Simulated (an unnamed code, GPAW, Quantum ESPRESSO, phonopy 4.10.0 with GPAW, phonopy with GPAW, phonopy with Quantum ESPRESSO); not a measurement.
# PbS (Galena): heat capacity C_V against temperature, fitted and tested on a withheld row

The database entry behind the starting cell differs from later determinations by our own check (about 0.1 % short), so it need not match the best structure at ambient conditions.

System: PbS (Galena), 1 Pb and 1 S in the cell, space group Fm-3m. Cell as run: a = 4.127, b = 4.127, c = 4.127 Å, angles 60.0, 60.0, 60.0°, 2 atoms.

Method: DFT LDA, scalar-relativistic, plane waves, GPAW PAW setups (phonopy 4.10.0 with GPAW 26.7.0). Settings shared by all rows: cutoff 500 eV, smearing width 0.1 eV, 4×4×4 k-mesh, own relaxed cell on, 2×2×2 supercell, displacement 0.02 Å, n displaced cells 2. These are harmonic frequencies at zero temperature: anharmonic shifts and linewidths and thermal expansion are left out. Spin-orbit coupling is left out, which can matter for the heavy elements here. The q mesh stands for a supercell only 8.3 Å across, so branches between the solved wavevectors are rough.

Harmonic thermodynamic functions per atom, summed by phonopy over a mesh off the zone centre; melting is ignored.

Results; the value marked ? is withheld:

```csv
temperature (K),heat capacity C_V (J/mol-atom/K)
0,0.00
50,12.15
100,19.50
200,23.30
300,?
400,24.51
500,24.66
600,24.75
700,24.80
800,24.83
900,24.86
1000,24.87
```

Q: Fit the rows given and predict the heat capacity C_V at temperature = 300 K.

**Law.** At high temperature the harmonic heat capacity approaches 3R as C_V = 3R (1 − Θ²/20T² + b/T⁴), a parabola in 1/T², with Θ the second-moment Debye temperature. Only rows above 0.85 × 3R are used. In symbols, C_V = c0 + c1 w + c2 w², w = 10⁴/T², with heat capacity C_V in J/mol-atom/K.

**Fit.** Least squares on 8 rows gives c0 = 24.9427, c1 = -7.0655 and c2 = 1.9796.

```csv
temperature (K),w,computed,fit,computed − fit
200,0.25,23.30,23.300,0.000
400,0.0625,24.51,24.509,0.001
500,0.04,24.66,24.663,-0.003
600,0.027778,24.75,24.748,0.002
700,0.020408,24.80,24.799,0.001
800,0.015625,24.83,24.833,-0.003
900,0.012346,24.86,24.856,0.004
1000,0.01,24.87,24.872,-0.002
```

The intercept, 24.94, stands against 3R = 24.94 J/(mol K). From the linear term, Θ = √(−20 × 10⁴ c1 / c0) = 238 K.

**Prediction.** At temperature = 300 K, w = 0.11111, so the law predicts 24.182 J/mol-atom/K. The computed value is 24.18 J/mol-atom/K, within one unit of its last digit of the prediction. The row lies between fitted rows, so this is an interpolation. The miss is of the size of the rounding of the printed values.

Run time: 4.1 min on 8 MPI ranks of Arm Neoverse V1, shared host (GPAW, forces on displaced supercells, LDA, PbS, 2 atoms in the unit cell, k-mesh 4×4×4, supercell 2×2×2).

[Host names and launcher messages were left out of these logs when they were recorded.]

[Logs are printed without paths, hosts, clocks, repeated set-up lines and the standing remarks that a program may print on its own settings, such as how far it seeks lower states.]

[Hosts, paths, dates, database ids (printed as entryN), source tags and the programs' standing remarks are cut or masked in the printed files.]

[This study's Quantum ESPRESSO runs used version 7.5.]
